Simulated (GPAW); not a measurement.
## KF (Pm-3m): one start, several treatments of the self-energy

Wanted: the gap of KF (Pm-3m) under several approximations, with cost.

Calculated with GPAW 26.7.0; LDA and many-body steps on it, plane waves.

### 1. Set-up

It takes space group Pm-3m (No. 221, cubic). Conventional cell: a = 3.259 Å, b = 3.259 Å, c = 3.259 Å, α = 90.00°, β = 90.00°, γ = 90.00°. Nearest to K lie 8 F at 2.82 Å. Nearest to F lie 8 K at 2.82 Å. Farther neighbours and most contacts between anions are not listed.

Structure file:

```
K F
1.0
     3.25895    0.00000    0.00000
     0.00000    3.25895    0.00000
     0.00000    0.00000    3.25895
K F
1 1
Cartesian
  0.0000 0.0000 0.0000
  1.6295 1.6295 1.6295
```

The cell and positions are those that the Materials Project relaxed with its own functionals (PBE, PBE+U or r2SCAN), kept fixed. This is not the form that KF usually takes at ambient conditions.

### 2. Empty states on the mesh, 4×4×4 mesh, 119 bands

This step: GPAW 26.7.0; DFT, LDA, plane waves, PAW.

The sums over transitions need many empty states on a uniform mesh; this step solves for them.

Input file run.py:

```python
import json
import numpy as np
from gpaw.mpi import world
from gpaw import GPAW

calc = GPAW('gs.gpw').fixed_density(kpts={'size': (4, 4, 4), 'gamma': True},
    parallel={'domain': 1, 'band': 1},
    txt='nscf.txt')
calc.diagonalize_full_hamiltonian(nbands=119)
calc.write('full.gpw', mode='all')
res = {}
kpts = calc.get_ibz_k_points()
res['kpts'] = kpts
res['eigenvalues'] = [calc.get_eigenvalues(kpt=k) for k in range(len(kpts))]
res['n_electrons'] = calc.get_number_of_electrons()

if world.rank == 0:
    with open('result.json', 'w') as f:
        json.dump(res, f, default=lambda x: x.tolist())
```

Command:

```console
$ mpirun -n 4 gpaw python run.py
```

Numbers of over 12 decimals in the logs are rounded to 6 here.

Output:

```text
Diagonalizing LCAO Hamiltonian
Converting LCAO to pw mode
convergence criteria:
- Maximum integral of absolute [eigenst]ate change: 4e-08 eV^2 / valence electron
maximum number of iterations: 100

SCF iterations
|iter     |     time |      energy | eigst |  dens |
|iter:   1|  |             | +2.29 |       |
|iter:   2|  |             | +1.19 |       |
|iter:   3|  |             | -0.08 |       |
[...]
|iter:   8|  |             | -6.13 |       |
|iter:   9|  |             | -7.19 |       |
|iter:  10|  |             | -8.12c|       |
SCF steps: 10
  __  _  _
 | _ |_)|_||  |
 |__||  | ||/\| - 26.7.0

Input parameters:
  mode=PW(ecut=600.0),
  convergence={'density': 1e-06, 'bands': -3},
  gpts=array([20, 20, 20]),
  kpts=MonkhorstPack(size=(4, 4, 4), gamma=True),
  maxiter=100,
  nbands=15,
  occupations=Occupations(name='fermi-dirac', width=0.001, fixmagmom=False),
  parallel={'domain': 1, 'band': 1},
  xc=XC(name='LDA')
Matrix size: 1189x1189
# Writing to full.gpw (mode='all')
  [... matrices ...]

timing:  # [seconds]
  Total: 4.792  # ━━━━━━━━━━━━━━━━━━━━━━━━━━━━━━━━━━━━━━━━━━━━━━━━━━━━━━━━━━━
```

Run time: 8.6 s. Hardware: 4 MPI ranks of Arm Neoverse V1, shared host; peak memory 1 GiB; 34 s of CPU time.

Numbers from this step:

```
gap                                                           : 5.916 eV
k of the valence top                                          : 0.5, 0.5, 0
k of the conduction bottom                                    : 0, 0, 0
least direct gap                                              : 5.968 eV
k points computed                                             : 10
lowest point of the top converged band, above the valence top : 116.9379 eV
```

On this mesh the gap is 5.916 eV.

### 3. G0W0, Godby-Needs plasmon pole

G0W0 replaces the xc potential by the self-energy, built once from these orbitals. Only a window of levels is corrected, while the sums run over the empty bands that the input names.

This step: G0W0 with a vertex from the rALDA kernel on LDA, plane waves, PAW.

Input file run.py:

```python
import json
import numpy as np
from gpaw.mpi import world
from gpaw.response.g0w0 import G0W0

gw = G0W0('full.gpw',
    filename='gw',
    kpts=[0, 7],
    bands=(6, 10),
    ecut=125,
    nbands=109,
    integrate_gamma='WS',
    ppa=True,
    xc='rALDA',
    fxc_mode=None,
    fxc_modes=['GWP', 'GWS', 'GWG'],
    do_GW_too=True)
gw.calculate()
res = {mode: {k: v for k, v in r.items() if k != 'sigma_eskwn'}
       for mode, r in gw.all_results.items()}

if world.rank == 0:
    with open('result.json', 'w') as f:
        json.dump(res, f, default=lambda x: x.tolist())
```

Command:

```console
$ mpirun -n 4 gpaw python run.py
```

Output:

```text
Using integrator: PointIntegrator
FrequencyGridDescriptor(from 0.000+0.000j to 0.000+27.211j eV, 2 points)
Nonperiodic BCs:  [False False False]
Using integrator: PointIntegrator
FrequencyGridDescriptor(from 0.000+0.000j to 0.000+27.211j eV, 2 points)
Nonperiodic BCs:  [False False False]
  ___  _ _ _
 |   || | | |
 | | || | | |
 |__ ||_____|
 |___|

BZ k-points: Symmetries present (total): 48

  [... matrices ...]
64 k-points: 4 x 4 x 4 Monkhorst-Pack grid + [1/8,1/8,1/8]
10 k-points in the irreducible part of the Brillouin zone
       k-points in crystal coordinates                weights
   0:     0.00000000    0.00000000    0.00000000          1/64
   1:     0.25000000    0.00000000    0.00000000          6/64
   2:     0.25000000    0.25000000    0.00000000         12/64
   3:     0.25000000    0.25000000    0.25000000          8/64
   4:     0.50000000    0.00000000    0.00000000          3/64
   5:     0.50000000    0.25000000    0.00000000         12/64
   6:     0.50000000    0.25000000    0.25000000         12/64
   7:     0.50000000    0.50000000    0.00000000          3/64
   8:     0.50000000    0.50000000    0.25000000          6/64
   9:     0.50000000    0.50000000    0.50000000          1/64

Distributing spins, k-points and bands (1 x 2 x 4) over 4 processes
Number of blocks: 1

Quasi particle states:
k-points (IBZ indices): [0, 7]
Band range: (6, 10)
  [... matrices ...]
Computational parameters:
Plane wave cut-off: 125 eV
Number of bands: 109
Coulomb cutoff: None
Broadening: 0.1 eV

fxc modes: GW, GWG, GWP, GWS
Kernel: rALDA
Using Godby-Needs plasmon-pole approximation:
  Fitting energy: i*E0, E0 = 1.000 Hartree
Summing all q:

Calculating screened Coulomb potential
No Coulomb truncation
FrequencyGridDescriptor(from 0.000+0.000j to 0.000+27.211j eV, 2 points)
Removing empty qpoint cache files...

Calculating chi0 body with:
    Ground state adapter containing:
    Number of spins: 1
    Number of kpoints: 64
    Number of irreducible kpoints: 10
    Number of completely occupied states: 8
    Number of partially occupied states: 8
    Occupied states memory: 0.9765625 M / cpu

    Linear response parametrization:
    q_c: [0.0, 0.0, 0.0]
    Number of frequency points: 2
    Planewave cutoff: 125.0
    Number of bands: 109
    Number of planewaves: 93
    Broadening (eta): 1e-06
    comm.size: 4
    kncomm.size: 4
    blockcomm.size: 1

    Memory estimate of potentially large arrays:
        chi0_wGG: 0.263947 M / cpu
Integrating chi0 body.

Symmetries of q_c:
    Direct symmetries (Uq -> q): 48
    Indirect symmetries (TUq -> q): 0
In total 48 allowed symmetries.

  [... matrices ...]
10 groups of equivalent kpoints. 84.375% reduction.

Integral kind: response function
Integrating chi0 head and wings.

Symmetries of q_c:
    Direct symmetries (Uq -> q): 48
    Indirect symmetries (TUq -> q): 0
In total 48 allowed symmetries.

  [... matrices ...]
10 groups of equivalent kpoints. 84.375% reduction.

Integral kind: response function wings
Calculating rALDA kernel at 125.0 eV cutoff
q point 0 complete
q point 1 complete
q point 2 complete
q point 3 complete
q point 4 complete
q point 5 complete
q point 6 complete
q point 7 complete
q point 8 complete
q point 9 complete

Calculating chi0 body with:
    Ground state adapter containing:
    Number of spins: 1
[... the further q-points ...]

Results:
f:      Occupation numbers
eps:     KS-eigenvalues [eV]
vxc:     KS vxc [eV]
exx:     Exact exchange [eV]
sigma:   Self-energies [eV]
dsigma:  Self-energy derivatives
Z:       Renormalization factors
qp:      QP-energies [eV]

k-point 0 (0): (0.000, 0.000, 0.000)                GWP
band       f     eps     vxc     exx   sigma  dsigma       Z      qp
                                                                  GWP
   6   1.000   0.172 -23.293 -30.663   5.239  -0.270   0.787  -1.506
   7   1.000   0.172 -23.293 -30.666   5.239  -0.270   0.787  -1.507
   8   0.000   6.140 -11.158  -6.051  -3.289  -0.135   0.881   7.743
   9   0.000   8.313 -11.299  -5.111  -3.379  -0.134   0.882  10.790
                                                                  GWS
   6   1.000   0.172 -23.293 -30.663   4.927  -0.238   0.808  -1.801
   7   1.000   0.172 -23.293 -30.666   4.927  -0.238   0.808  -1.802
[...]
GWG
[...]
GW
[...]
k-point 1 (7): (0.500, 0.500, 0.000)                GWP
band       f     eps     vxc     exx   sigma  dsigma       Z      qp
                                                                  GWP
[...]
GWS
[...]
GWG
[...]
GW
[...]
7   1.000   0.224 -23.379 -30.805   4.994  -0.252   0.799  -1.719
   8   0.000   8.487 -11.804  -5.797  -3.170  -0.127   0.887  11.003
   9   0.000   8.955 -11.423  -5.243  -3.334  -0.127   0.887  11.480
```

It took 66 s on 4 MPI ranks; peak memory 1.8 GiB.

This step gave:

```yaml
gap_with_the_vertex_in_the_polarisability: 9.189 eV
gap_with_the_vertex_in_the_self_energy: 10.13 eV
gap_with_the_vertex_in_both: 9.751 eV
g0w0_gap_on_the_points_computed: 9.608 eV
least_direct_g0w0_gap_on_the_computed_points: 9.664 eV
z_at_the_valence_top: 0.7989
z_at_the_conduction_bottom: 0.8881
starting_gap_on_the_mesh: 5.916 eV
k_of_the_valence_top: 0.5, 0.5, 0
k_of_the_conduction_bottom: 0, 0, 0
```

The gap on the mesh goes from 5.92 eV to 9.61 eV, a correction of +3.69 eV.

### 4. G0W0 with rALDA vertex

run.py, as its differences from that of step 3:

```diff
@@ -9,4 +9,4 @@
     bands=(6, 10),
-    ecut=125,
-    nbands=109,
+    ecut=75,
+    nbands=51,
     integrate_gamma='WS',
@@ -14,5 +14,3 @@
     xc='rALDA',
-    fxc_mode=None,
-    fxc_modes=['GWP', 'GWS', 'GWG'],
-    do_GW_too=True)
+    fxc_mode='GWG')
 gw.calculate()
```

Command:

```console
$ mpirun -n 4 gpaw python run.py
```

Output:

```text
Using integrator: PointIntegrator
FrequencyGridDescriptor(from 0.000+0.000j to 0.000+27.211j eV, 2 points)
Nonperiodic BCs:  [False False False]
Using integrator: PointIntegrator
FrequencyGridDescriptor(from 0.000+0.000j to 0.000+27.211j eV, 2 points)
Nonperiodic BCs:  [False False False]
  ___  _ _ _
 |   || | | |
 | | || | | |
 |__ ||_____|
 |___|

BZ k-points: Symmetries present (total): 48

  [... matrices ...]
64 k-points: 4 x 4 x 4 Monkhorst-Pack grid + [1/8,1/8,1/8]
10 k-points in the irreducible part of the Brillouin zone
       k-points in crystal coordinates                weights
   0:     0.00000000    0.00000000    0.00000000          1/64
   1:     0.25000000    0.00000000    0.00000000          6/64
   2:     0.25000000    0.25000000    0.00000000         12/64
[...]
8:     0.50000000    0.50000000    0.25000000          6/64
   9:     0.50000000    0.50000000    0.50000000          1/64

Distributing spins, k-points and bands (1 x 2 x 4) over 4 processes
Number of blocks: 1

Quasi particle states:
k-points (IBZ indices): [0, 7]
Band range: (6, 10)
  [... matrices ...]
Computational parameters:
Plane wave cut-off: 75 eV
Number of bands: 51
Coulomb cutoff: None
Broadening: 0.1 eV

fxc modes: GWG
Kernel: rALDA
Using Godby-Needs plasmon-pole approximation:
  Fitting energy: i*E0, E0 = 1.000 Hartree
Summing all q:

Calculating screened Coulomb potential
No Coulomb truncation
FrequencyGridDescriptor(from 0.000+0.000j to 0.000+27.211j eV, 2 points)
Removing empty qpoint cache files...

Calculating chi0 body with:
    Ground state adapter containing:
    Number of spins: 1
    Number of kpoints: 64
    Number of irreducible kpoints: 10
    Number of completely occupied states: 8
    Number of partially occupied states: 8
[...]
Linear response parametrization:
    q_c: [0.0, 0.0, 0.0]
    Number of frequency points: 2
    Planewave cutoff: 75.0
    Number of bands: 51
    Number of planewaves: 57
    Broadening (eta): 1e-06
    comm.size: 4
    kncomm.size: 4
    blockcomm.size: 1

    Memory estimate of potentially large arrays:
        chi0_wGG: 0.099152 M / cpu
Integrating chi0 body.

Symmetries of q_c:
    Direct symmetries (Uq -> q): 48
    Indirect symmetries (TUq -> q): 0
In total 48 allowed symmetries.

  [... matrices ...]
10 groups of equivalent kpoints. 84.375% reduction.

Integral kind: response function
Integrating chi0 head and wings.

Symmetries of q_c:
    Direct symmetries (Uq -> q): 48
    Indirect symmetries (TUq -> q): 0
In total 48 allowed symmetries.

  [... matrices ...]
10 groups of equivalent kpoints. 84.375% reduction.

Integral kind: response function wings
Calculating rALDA kernel at 75.0 eV cutoff
q point 0 complete
q point 1 complete
q point 2 complete
[...]
q point 8 complete
q point 9 complete

Calculating chi0 body with:
    Ground state adapter containing:
    Number of spins: 1
[... the further q-points ...]

Results:
f:      Occupation numbers
eps:     KS-eigenvalues [eV]
vxc:     KS vxc [eV]
exx:     Exact exchange [eV]
sigma:   Self-energies [eV]
dsigma:  Self-energy derivatives
Z:       Renormalization factors
qp:      QP-energies [eV]

k-point 0 (0): (0.000, 0.000, 0.000)                GWG
band       f     eps     vxc     exx   sigma  dsigma       Z      qp
                                                                  GWG
   6   1.000   0.172 -23.293 -30.663   5.208  -0.246   0.803  -1.563
   7   1.000   0.172 -23.293 -30.666   5.208  -0.246   0.803  -1.565
   8   0.000   6.140 -11.158  -6.051  -2.718  -0.112   0.899   8.290
[...]
k-point 1 (7): (0.500, 0.500, 0.000)                GWG
band       f     eps     vxc     exx   sigma  dsigma       Z      qp
                                                                  GWG
[...]
8   0.000   8.487 -11.804  -5.797  -2.754  -0.117   0.896  11.400
   9   0.000   8.955 -11.423  -5.243  -2.868  -0.115   0.897  11.926
```

The job ended after 18 s (4 MPI ranks; peak memory 1.2 GiB).

This step gave:

```
quasiparticle gap on the points computed              : 9.803 eV
least direct quasiparticle gap on the computed points : 9.852 eV
Z at the valence top                                  : 0.8017
Z at the conduction bottom                            : 0.8995
starting gap on the mesh                              : 5.916 eV
k of the valence top                                  : 0.5, 0.5, 0
k of the conduction bottom                            : 0, 0, 0
```

Against G0W0 in GPAW (4×4×4 mesh, 109 bands, screening to 125 eV, Godby-Needs plasmon pole), the gap moves by +0.194 eV.

### 5. The runs together

Times are wall times on 4 MPI ranks of Arm Neoverse V1, shared host, good to a factor of about two.

```csv
run,mesh,bands,screening cutoff (eV),DFT gap (eV),gap on the mesh (eV),direct (eV),time
"G0W0, Godby-Needs plasmon pole",4×4×4,109,125,5.916,9.608,9.664,66 s
G0W0 with rALDA vertex,4×4×4,51,75,5.916,9.803,9.852,18 s
```

### 6. What came out

```yaml
g0w0_godby_needs_plasmon_pole: 9.608 eV
g0w0_with_ralda_vertex: 9.803 eV
known_limits: not at the basis limit; coarse k mesh
```

G0W0 with rALDA vertex: +0.194 eV against G0W0, Godby-Needs plasmon pole, at other bands or cutoff, so not like for like. With the rALDA kernel as a vertex the gap is 9.19 eV (in the polarisability), 10.13 eV (in the self-energy) and 9.75 eV (in both), against 9.61 eV without. Bands and cutoff are finite, so the gap is not at the basis limit. The miss can reach some tenths of an eV and take either sign; the mesh is an error of its own. These stock PAW sets were not made for GW. In the G0W0 runs levels were corrected at 2 k points alone, so a gap called «on the mesh» is the least over those, and an edge elsewhere would be missed. The 4×4×4 mesh is coarse for this cell, which bears on the long-range parts of exchange and screening.

[Paths, hosts, dates, memory and timing lines, banners, echoed tables and standing remarks are left out of the program output.]

[Logs are printed without paths, hosts, clocks, repeated set-up lines and the standing remarks that a program may print on its own settings, such as how far it seeks lower states.]

[Runs of the session that timed out or met a known fault of the program may be left out.]

[Hosts, paths, dates, database ids (printed as entryN), source tags and the programs' standing remarks are cut or masked in the printed files.]
